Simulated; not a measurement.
## Cost against accuracy in the optics of HgIBr (model structure)

How far do the settings move the optical read-outs of HgIBr (model structure)? The cell was made here by substitution or stacking, whether or not such a phase is known.

Method: DFT, PBE, plane-wave PAW, default files, scalar-relativistic, independent-particle optical response without local fields.

Most raw output is cut from this account.

### 1. Starting point

The cell holds 3 atoms: 1 Hg, 1 I and 1 Br. Cell: a = 4.063 Å, b = 4.063 Å, c = 30.143 Å, α = 90.0°, β = 90.0°, γ = 60.0°. All Cd replaced by Hg in a single layer of CdIBr. Vacuum lies along c. The height across the vacuum is the one that the program set for its solve, not the one typed.

### 2. Relaxation

Spectra hang on bond lengths, so the cell is first brought to its minimum.

This step: DFT, PBE, plane-wave PAW, default files, scalar-relativistic, relaxation.

input.yaml

```yaml
crystal:
  lattice:
    - [4.06325299, 0.0, 0.0]
    - [2.03162649, 3.51888031, 0.0]
    - [0.0, 0.0, 19.25888555]
  atoms:
    - { symbol: Hg, position: [0.66666667, 0.66666667, 0.49405266] }
    - { symbol: I, position: [0.33333333, 0.33333333, 0.58233993] }
    - { symbol: Br, position: [0.0, 0.0, 0.41766007] }
  periodic: [true, true, false]
kpoints:
  mp_grid: { grid: [8, 8, 1] }
scf:
  occupations: { method: fermi_dirac, width: 0.05 }
hamiltonian:
  xc: pbe
  pseudopotentials: { kind: paw }
output:
  forces: true
  stress: true
relax:
  f_tol: 0.02
  max_steps: 50
  cell: {}
```

On the command line:

```
dft run input.yaml --threads 4 --pin off --max-ram 8192MiB --backend cpu --events-out ev --progress --plain --runs-dir out
```

The job ended after 15 s (4 threads of Intel Xeon Platinum 8375C at 2.90GHz (Ice Lake), shared host; peak memory 0.84 GiB).

With the open boundary the program solves in a cell lengthened to 30.1 Å along the normal; volumes below are of that cell.

Relaxation path:

| step | energy less that of the first step (eV) | largest force component (eV/Å) | volume (Å³) |
| --- | --- | --- | --- |
| 1 | 0.0000 | 0.9789 | 430.99 |
| 2 | -0.1790 | 0.2387 | 442.42 |
| 3 | -0.1956 | 0.0418 | 444.73 |
| 4 | -0.2213 | 0.0339 | 459.48 |
| 5 | -0.2304 | 0.0146 | 474.39 |
| 6 | -0.2305 | 0.0039 | 475.96 |
| 7* | -0.2316 | 0.0037 | 475.96 |

Relaxation steps marked * repeat the geometry before them on a plane-wave basis chosen anew for their cell, so energy and pressure can jump there.

Forces are held to the 6 operations that the run works with; a distortion that breaks them can't arise in this run.

| cell as run | before | after | change |
| --- | --- | --- | --- |
| a (Å) | 4.063 | 4.270 | +5.1 % |
| b (Å) | 4.063 | 4.270 | +5.1 % |

The atoms that moved most (Å, along periodic axes as changes of fractional coordinates times the final cell, across vacuum about the mean position):

| atom | dx | dy | dz | length |
| --- | --- | --- | --- | --- |
| Br3 | 0.000 | 0.000 | -0.068 | 0.068 |
| I2 | 0.000 | 0.000 | 0.066 | 0.066 |

Final coordinates:

```cif
data_structure
_symmetry_space_group_name_H-M 'P 1'
_symmetry_Int_Tables_number 1
_cell_length_a 4.2700
_cell_length_b 4.2700
_cell_length_c 30.1431
_cell_angle_alpha 90.000
_cell_angle_beta 90.000
_cell_angle_gamma 60.000
_cell_volume 475.96
loop_
_atom_site_label
_atom_site_type_symbol
_atom_site_fract_x
_atom_site_fract_y
_atom_site_fract_z
_atom_site_occupancy
Hg1 Hg 0.66667 0.66667 0.31574 1
I2 I 0.33333 0.33333 0.37426 1
Br3 Br 0.00000 0.00000 0.26458 1
```

The relaxation ends with a largest force component of 0.0037 eV/Å.

### 3. Spectrum

The spectrum is a sum over vertical transitions between filled and empty bands at the fixed density, so many empty bands are needed.

This step: DFT, PBE, plane-wave PAW, default files, scalar-relativistic, independent-particle optical response without local fields.

input.yaml

```yaml
crystal:
  lattice:
    - [4.2699847239, 3.0e-09, 0.0]
    - [2.1349923593, 3.6979152462, 0.0]
    - [0.0, 0.0, 30.1431011523]
  atoms:
    - { symbol: Hg, position: [0.6666666667, 0.6666666667, 0.3157353287] }
    - { symbol: I, position: [0.3333333333, 0.3333333333, 0.3742598922] }
    - { symbol: Br, position: [0.0, 0.0, 0.2645777357] }
  periodic: [true, true, false]
kpoints:
  mp_grid: { grid: [7, 7, 1] }
scf:
  occupations: { method: fixed }
hamiltonian:
  xc: pbe
  pseudopotentials: { kind: paw }
output:
  optics:
    e_range: [0, 20]
    de: 0.05
    sigma: 0.1
    nscf_kmesh: { grid: [15, 15, 1] }
    bands: { spectra_wanted_up_to: 20 }
```

Elapsed: 87 s, on 4 threads; peak memory 2.1 GiB.

Numbers from this step:

```
static polarisability along x                         : 3.055 Å
onset (0.5 % absorbance, or the direct gap if higher) : 1.727 eV
strongest absorbance peak                             : 3.439 eV
peak absorbance                                       : 18.35 %
least direct gap on the mesh                          : 1.663 eV
bands summed                                          : 145
spectra valid up to                                   : 28.04 eV
program's estimate of the k-sum error in Im epsilon   : 0.08 %
electrons in the f-sum                                : 29.44
```

The absorbance of the free sheet, E ∥ x or y has structure finer than the step of the table below, so its rows give means over 1 eV, whole bins alone (the curve runs from 0 to 20 eV). Peaks (eV: height): 3.5: 18.3, 4.5: 8.94, 5.5: 16.2, 7.2: 12.8, 7.5: 12.4, 9.3: 12.7, 10.8: 9.45.

Absorbance of the free sheet, E ∥ x or y against photon energy; means over each step:

| photon energy (eV) | absorbance of the free sheet, E ∥ x or y (%) |
| --- | --- |
| 1 | 1.9e-4 |
| 2 | 1.19 |
| 3 | 6.14 |
| 4 | 8.40 |
| 5 | 6.35 |
| 6 | 8.31 |
| 7 | 10.6 |
| 8 | 8.85 |
| 9 | 8.75 |
| 10 | 7.59 |
| 11 | 7.05 |
| 12 | 5.98 |
| 13 | 6.13 |
| 14 | 4.79 |
| 15 | 3.55 |
| 16 | 3.88 |
| 17 | 4.15 |
| 18 | 4.15 |
| 19 | 3.63 |

### 4. Settings drawn wide

A setting or two is moved away from the usual value to see whether the spectrum cares.

input.yaml, as its differences from that of step 3:

```diff
@@ -11,3 +11,3 @@
 kpoints:
-  mp_grid: { grid: [7, 7, 1] }
+  mp_grid: { grid: [4, 4, 1] }
 scf:
@@ -24 +24,3 @@
     bands: { spectra_wanted_up_to: 20 }
+basis:
+  ecutrho_ratio: 9
```

It took 88 s on 4 threads; peak memory 2.3 GiB; 5.5 min of CPU time.

The run finished with changed settings (basis.ecutrho_ratio = 9 and kpoints.mp_grid.grid = [4, 4, 1]); it serves as a test.

The static polarisability stays at 3.06 Å, the least direct gap stays at 1.66 eV, the onset goes from 1.73 to 1.72 eV and the strongest peak stays at 3.44 eV, at about the same cost.

The absorbance of the free sheet has structure finer than the step of the table below, so its rows give means over 1 eV, whole bins alone (the curve runs from 0 to 20 eV). Peaks (eV: height): sound run 3.5: 18.3, 4.5: 8.94, 5.5: 16.2, 7.2: 12.8, 7.5: 12.4, 9.3: 12.7, 10.8: 9.45; this run 3.5: 18.2, 4.5: 8.98, 5.5: 16.2, 7.2: 12.8, 7.5: 12.4, 9.3: 12.6, 10.8: 9.44.

The runs together. Absorbance of the free sheet against photon energy; means over each step:

| photon energy (eV) | sound run (%) | this run (%) |
| --- | --- | --- |
| 1 | 1.9e-4 | 2.7e-4 |
| 2 | 1.19 | 1.22 |
| 3 | 6.14 | 6.13 |
| 4 | 8.40 | 8.40 |
| 5 | 6.35 | 6.42 |
| 6 | 8.31 | 8.26 |
| 7 | 10.6 | 10.6 |
| 8 | 8.85 | 8.84 |
| 9 | 8.75 | 8.74 |
| 10 | 7.59 | 7.58 |
| 11 | 7.05 | 7.05 |
| 12 | 5.98 | 5.97 |
| 13 | 6.13 | 6.15 |
| 14 | 4.79 | 4.77 |
| 15 | 3.55 | 3.56 |
| 16 | 3.88 | 3.88 |
| 17 | 4.15 | 4.15 |
| 18 | 4.15 | 4.14 |
| 19 | 3.63 | 3.62 |

### 5. Biaxial strain, x +6.0 %, y +6.0 %

Deforming the cell changes overlaps and with them gaps and oscillator strengths.

input.yaml, as its differences from that of step 4:

```diff
@@ -2,4 +2,4 @@
   lattice:
-    - [4.2699847239, 3.0e-09, 0.0]
-    - [2.1349923593, 3.6979152462, 0.0]
+    - [4.5261838073, 3.2e-09, 0.0]
+    - [2.2630919009, 3.9197901609, 0.0]
     - [0.0, 0.0, 30.1431011523]
@@ -11,3 +11,3 @@
 kpoints:
-  mp_grid: { grid: [4, 4, 1] }
+  mp_grid: { grid: [7, 7, 1] }
 scf:
@@ -22,5 +22,3 @@
     sigma: 0.1
-    nscf_kmesh: { grid: [15, 15, 1] }
+    nscf_kmesh: { grid: [12, 12, 1] }
     bands: { spectra_wanted_up_to: 20 }
-basis:
-  ecutrho_ratio: 9
```

Elapsed: 79 s, on 4 threads; peak memory 2.3 GiB; 4.9 min of CPU time.

This step gave:

```
static polarisability along x                         : 3.232 Å
onset (0.5 % absorbance, or the direct gap if higher) : 1.445 eV
strongest absorbance peak                             : 2.964 eV
peak absorbance                                       : 15.20 %
least direct gap on the mesh                          : 1.430 eV
bands summed                                          : 154
spectra valid up to                                   : 27.97 eV
program's estimate of the k-sum error in Im epsilon   : 0.1 %
electrons in the f-sum                                : 28.89
```

The atoms keep their fractional positions in the strained cell; they aren't relaxed.

The absorbance of the free sheet has structure finer than the step of the table below, so its rows give means over 0.5 eV, whole bins alone (the curve runs from 0 to 20 eV). Peaks (eV: height): base run 3.45: 18.3, 4.55: 8.94, 5.45: 16.2, 7.20: 12.8, 7.55: 12.4, 9.30: 12.7, 10.85: 9.45; biaxial strain, x +6.0 %, y +6.0 % 2.95: 15.1, 3.75: 9.44, 5.55: 14.9, 7.15: 13.3, 9.00: 11.3, 12.10: 7.66, 15.05: 5.10.

The runs together. Table of absorbance of the free sheet by photon energy; means over each step:

| photon energy (eV) | base run (%) | biaxial strain, x +6.0 %, y +6.0 % (%) |
| --- | --- | --- |
| 1.0 | 0 | 2.5e-4 |
| 1.5 | 0.113 | 0.568 |
| 2.0 | 1.26 | 2.60 |
| 2.5 | 2.41 | 4.46 |
| 3.0 | 3.79 | 11.5 |
| 3.5 | 12.9 | 7.73 |
| 4.0 | 7.32 | 2.13 |
| 4.5 | 6.77 | 0.469 |
| 5.0 | 3.20 | 2.86 |
| 5.5 | 12.2 | 11.1 |
| 6.0 | 7.23 | 7.50 |
| 6.5 | 8.22 | 7.29 |
| 7.0 | 11.5 | 10.4 |
| 7.5 | 10.8 | 9.46 |
| 8.0 | 8.51 | 4.97 |
| 8.5 | 5.95 | 5.39 |
| 9.0 | 8.97 | 9.96 |
| 9.5 | 10.1 | 7.52 |
| 10.0 | 7.61 | 6.75 |
| 10.5 | 6.77 | 6.71 |
| 11.0 | 7.85 | 5.11 |
| 11.5 | 5.64 | 5.16 |
| 12.0 | 5.87 | 7.09 |
| 12.5 | 6.82 | 5.75 |
| 13.0 | 5.90 | 5.91 |
| 13.5 | 5.71 | 4.38 |
| 14.0 | 4.60 | 3.57 |
| 14.5 | 4.04 | 3.38 |
| 15.0 | 3.30 | 4.51 |
| 15.5 | 3.88 | 4.29 |
| 16.0 | 3.87 | 4.50 |
| 16.5 | 3.83 | 4.46 |
| 17.0 | 4.16 | 3.70 |
| 17.5 | 4.54 | 3.30 |
| 18.0 | 4.09 | 3.55 |
| 18.5 | 3.85 | 2.83 |
| 19.0 | 3.65 | 2.59 |
| 19.5 | 3.13 | 2.79 |

The static polarisability goes from 3.06 to 3.23 Å, the least direct gap goes from 1.66 to 1.43 eV, the onset goes from 1.73 to 1.44 eV and the strongest peak goes from 3.44 to 2.96 eV, at about the same cost.

### 6. Another setting tried

In this try the input is made faulty on purpose, to show what that does.

input.yaml, as its differences from that of step 5:

```diff
@@ -2,4 +2,4 @@
   lattice:
-    - [4.5261838073, 3.2e-09, 0.0]
-    - [2.2630919009, 3.9197901609, 0.0]
+    - [4.2699847239, 3.0e-09, 0.0]
+    - [2.1349923593, 3.6979152462, 0.0]
     - [0.0, 0.0, 30.1431011523]
@@ -13,3 +13,4 @@
 scf:
-  occupations: { method: fixed }
+  occupations: { method: methfessel_paxton, width: 1.0 }
+  max_iter: 60
 hamiltonian:
@@ -22,3 +23,3 @@
     sigma: 0.1
-    nscf_kmesh: { grid: [12, 12, 1] }
+    nscf_kmesh: { grid: [15, 15, 1] }
     bands: { spectra_wanted_up_to: 20 }
```

Run time: 2.5 min. Hardware: 4 threads; peak memory 2.8 GiB; 9.2 min of CPU time.

The run finished. A setting was moved off its sound value on purpose, so it serves as a test and not as the result.

The fault put into the input: a smearing of electronvolts (scf.occupations).

The base run's input doesn't have this fault.

The static polarisability hardly moves (3.055 to 3.052 Å), the least direct gap goes from 1.66 to 1.71 eV, the onset goes from 1.73 to 1.80 eV and the strongest peak goes from 3.44 to 3.41 eV, at 1.7 times the base run's time.

The absorbance of the free sheet has structure finer than the step of the table below, so its rows give means over 1 eV, whole bins alone (the curve runs from 0 to 20 eV). Peaks (eV: height): sound run 3.5: 18.3, 4.5: 8.94, 5.5: 16.2, 7.2: 12.8, 7.5: 12.4, 9.3: 12.7, 10.8: 9.45; this run 3.4: 18.7, 5.5: 17.0, 7.2: 12.9, 7.5: 12.5, 9.3: 12.7, 10.8: 9.55.

The runs together. Table of absorbance of the free sheet by photon energy; means over each step:

| photon energy (eV) | sound run (%) | this run (%) |
| --- | --- | --- |
| 1 | 1.9e-4 | 2.6e-5 |
| 2 | 1.19 | 1.00 |
| 3 | 6.14 | 6.73 |
| 4 | 8.40 | 8.13 |
| 5 | 6.35 | 6.06 |
| 6 | 8.31 | 8.57 |
| 7 | 10.6 | 10.6 |
| 8 | 8.85 | 8.77 |
| 9 | 8.75 | 8.83 |
| 10 | 7.59 | 7.52 |
| 11 | 7.05 | 6.94 |
| 12 | 5.98 | 5.99 |
| 13 | 6.13 | 6.14 |
| 14 | 4.79 | 4.82 |
| 15 | 3.55 | 3.57 |
| 16 | 3.88 | 3.84 |
| 17 | 4.15 | 4.12 |
| 18 | 4.15 | 4.14 |
| 19 | 3.63 | 3.62 |

### 7. Coarser mesh, 6×6×1

A change of the response mesh tests the sum over the zone.

input.yaml, as its differences from that of step 6:

```diff
@@ -13,4 +13,3 @@
 scf:
-  occupations: { method: methfessel_paxton, width: 1.0 }
-  max_iter: 60
+  occupations: { method: fixed }
 hamiltonian:
@@ -23,3 +22,3 @@
     sigma: 0.1
-    nscf_kmesh: { grid: [15, 15, 1] }
+    nscf_kmesh: { grid: [6, 6, 1] }
     bands: { spectra_wanted_up_to: 20 }
```

It took 32 s on 4 threads; peak memory 1.8 GiB; 1.9 min of CPU time.

Read-outs, printed or worked out from the files:

| Property | Result |
| --- | --- |
| static polarisability along x | 3.056 Å |
| onset (0.5 % absorbance, or the direct gap if higher) | 1.727 eV |
| strongest absorbance peak | 3.440 eV |
| peak absorbance | 18.35 % |
| least direct gap on the mesh | 1.663 eV |
| bands summed | 145 |
| spectra valid up to | 28.04 eV |
| program's estimate of the k-sum error in Im epsilon | 0.14 % |
| electrons in the f-sum | 29.50 |

The absorbance of the free sheet has structure finer than the step of the table below, so its rows give means over 0.5 eV, whole bins alone (the curve runs from 0 to 20 eV). Peaks (eV: height): base run 3.45: 18.3, 4.55: 8.94, 5.45: 16.2, 7.20: 12.8, 7.55: 12.4, 9.30: 12.7, 10.85: 9.45; coarser mesh, 6×6×1 3.45: 18.3, 4.55: 8.94, 5.45: 16.2, 7.20: 12.8, 7.55: 12.4, 9.30: 12.7, 10.85: 9.45.

The runs together. The absorbance of the free sheet by photon energy; means over each step:

| photon energy (eV) | base run (%) | coarser mesh, 6×6×1 (%) |
| --- | --- | --- |
| 1.0 | 0 | 0 |
| 1.5 | 0.113 | 0.113 |
| 2.0 | 1.26 | 1.26 |
| 2.5 | 2.41 | 2.41 |
| 3.0 | 3.79 | 3.79 |
| 3.5 | 12.9 | 12.9 |
| 4.0 | 7.32 | 7.32 |
| 4.5 | 6.77 | 6.77 |
| 5.0 | 3.20 | 3.19 |
| 5.5 | 12.2 | 12.2 |
| 6.0 | 7.23 | 7.24 |
| 6.5 | 8.22 | 8.22 |
| 7.0 | 11.5 | 11.5 |
| 7.5 | 10.8 | 10.8 |
| 8.0 | 8.51 | 8.51 |
| 8.5 | 5.95 | 5.95 |
| 9.0 | 8.97 | 8.97 |
| 9.5 | 10.1 | 10.1 |
| 10.0 | 7.61 | 7.61 |
| 10.5 | 6.77 | 6.78 |
| 11.0 | 7.85 | 7.85 |
| 11.5 | 5.64 | 5.64 |
| 12.0 | 5.87 | 5.88 |
| 12.5 | 6.82 | 6.82 |
| 13.0 | 5.90 | 5.90 |
| 13.5 | 5.71 | 5.71 |
| 14.0 | 4.60 | 4.60 |
| 14.5 | 4.04 | 4.04 |
| 15.0 | 3.30 | 3.30 |
| 15.5 | 3.88 | 3.88 |
| 16.0 | 3.87 | 3.87 |
| 16.5 | 3.83 | 3.83 |
| 17.0 | 4.16 | 4.16 |
| 17.5 | 4.54 | 4.54 |
| 18.0 | 4.09 | 4.09 |
| 18.5 | 3.85 | 3.85 |
| 19.0 | 3.65 | 3.65 |
| 19.5 | 3.13 | 3.13 |

The static polarisability stays at 3.06 Å, the least direct gap stays at 1.66 eV, the onset stays at 1.73 eV and the strongest peak stays at 3.44 eV, in 36 % of the base run's time.

### 8. Sum at the mesh points, 13×13×1

How good is the plain sum over mesh points?

input.yaml, as its differences from that of step 7:

```diff
@@ -22,3 +22,4 @@
     sigma: 0.1
-    nscf_kmesh: { grid: [6, 6, 1] }
+    nscf_kmesh: { grid: [13, 13, 1] }
+    kdotp_interpolation: "off"
     bands: { spectra_wanted_up_to: 20 }
```

Elapsed: 46 s, on 4 threads; peak memory 2 GiB.

Numbers from this step:

```
electrons in the f-sum : 29.45
```

The sum runs over mesh points 0.13 Å⁻¹ apart with no interpolation, so peaks are partly noise of the mesh and static values carry its error.

The absorbance of the free sheet has structure finer than the step of the table below, so its rows give means over 0.5 eV, whole bins alone (the curve runs from 0 to 20 eV). Peaks (eV: height): base run 3.45: 18.3, 4.55: 8.94, 5.45: 16.2, 7.20: 12.8, 7.55: 12.4, 9.30: 12.7, 10.85: 9.45; sum at the mesh points, 13×13×1 3.45: 18.4, 3.95: 9.51, 5.70: 15.3, 7.05: 13.3, 7.60: 13.7, 9.45: 13.0, 10.90: 10.4.

The runs together. The absorbance of the free sheet by photon energy; means over each step:

| photon energy (eV) | base run (%) | sum at the mesh points, 13×13×1 (%) |
| --- | --- | --- |
| 1.0 | 0 | 0 |
| 1.5 | 0.113 | 0.112 |
| 2.0 | 1.26 | 1.26 |
| 2.5 | 2.41 | 2.30 |
| 3.0 | 3.79 | 4.00 |
| 3.5 | 12.9 | 12.9 |
| 4.0 | 7.32 | 7.09 |
| 4.5 | 6.77 | 6.71 |
| 5.0 | 3.20 | 3.68 |
| 5.5 | 12.2 | 12.7 |
| 6.0 | 7.23 | 5.71 |
| 6.5 | 8.22 | 8.83 |
| 7.0 | 11.5 | 11.4 |
| 7.5 | 10.8 | 11.0 |
| 8.0 | 8.51 | 8.34 |
| 8.5 | 5.95 | 5.94 |
| 9.0 | 8.97 | 9.10 |
| 9.5 | 10.1 | 9.89 |
| 10.0 | 7.61 | 7.56 |
| 10.5 | 6.77 | 6.84 |
| 11.0 | 7.85 | 7.93 |
| 11.5 | 5.64 | 5.68 |
| 12.0 | 5.87 | 5.87 |
| 12.5 | 6.82 | 6.67 |
| 13.0 | 5.90 | 6.05 |
| 13.5 | 5.71 | 5.65 |
| 14.0 | 4.60 | 4.55 |
| 14.5 | 4.04 | 4.13 |
| 15.0 | 3.30 | 3.31 |
| 15.5 | 3.88 | 3.81 |
| 16.0 | 3.87 | 3.94 |
| 16.5 | 3.83 | 3.75 |
| 17.0 | 4.16 | 4.15 |
| 17.5 | 4.54 | 4.52 |
| 18.0 | 4.09 | 4.13 |
| 18.5 | 3.85 | 3.82 |
| 19.0 | 3.65 | 3.63 |
| 19.5 | 3.13 | 3.18 |

The static polarisability stays at 3.06 Å and the least direct gap stays at 1.66 eV, in 53 % of the base run's time.

### 9. Cost and result

Missteps, static runs and runs along another axis are left out of this table.

Times are for 4 threads of Intel Xeon Platinum 8375C at 2.90GHz (Ice Lake), shared host. Results by setting:

| no. | run | static polarisability along x (Å) | least direct gap on the mesh (eV) | time | memory (GiB) |
| --- | --- | --- | --- | --- | --- |
| 1 | spectrum | 3.055 | 1.663 | 87 s | 2.1 |
| 2 | biaxial strain, x +6.0 %, y +6.0 % | 3.232 | 1.430 | 79 s | 2.3 |
| 3 | coarser mesh, 6×6×1 | 3.056 | 1.663 | 32 s | 1.8 |
| 4 | sum at the mesh points, 13×13×1 (k not converged) | 3.056 | 1.663 | 46 s | 2.0 |

### 10. What came out

* static polarisability along x: 3.06 Å
* onset (0.5 % absorbance, or the direct gap if higher): 1.73 eV
* strongest absorbance peak: 3.44 eV
* peak absorbance: 18.3 %

**Reading.** The static polarisability, missteps apart, moves most in “biaxial strain, x +6.0 %, y +6.0 %” (+6 %). It changes by under 1 % in “coarser mesh, 6×6×1” and “sum at the mesh points, 13×13×1”. In the base run the highest peak of the absorbance is 18.3 % of normally incident light, at 3.44 eV (E ∥ x, up to 20 eV). Across the runs of step 9 the static polarisability along x runs from 3.06 Å (spectrum) to 3.23 Å (biaxial strain, x +6.0 %, y +6.0 %), while the wall time spans a factor of 2.8. Excitons and phonon-assisted transitions are missing, and so are local fields; PBE gaps are as a rule too small, which pulls the onset down and the polarisability up, while the missing spin-orbit coupling works the other way with such heavy atoms. In the base run ε includes the program's bounded estimate of what the bands above those summed add. Spin-orbit coupling is left out although heavy atoms are present. In the base run the cell is 30.1 Å high, and the in-plane polarisability is (ε − 1) times that height over 4π; a run in another cell uses its own height.

[Logs are printed without paths, hosts, clocks, repeated set-up lines and the standing remarks that a program may print on its own settings, such as how far it seeks lower states.]

[Hosts, paths, dates, database ids (printed as entryN), source tags and the programs' standing remarks are cut or masked in the printed files.]
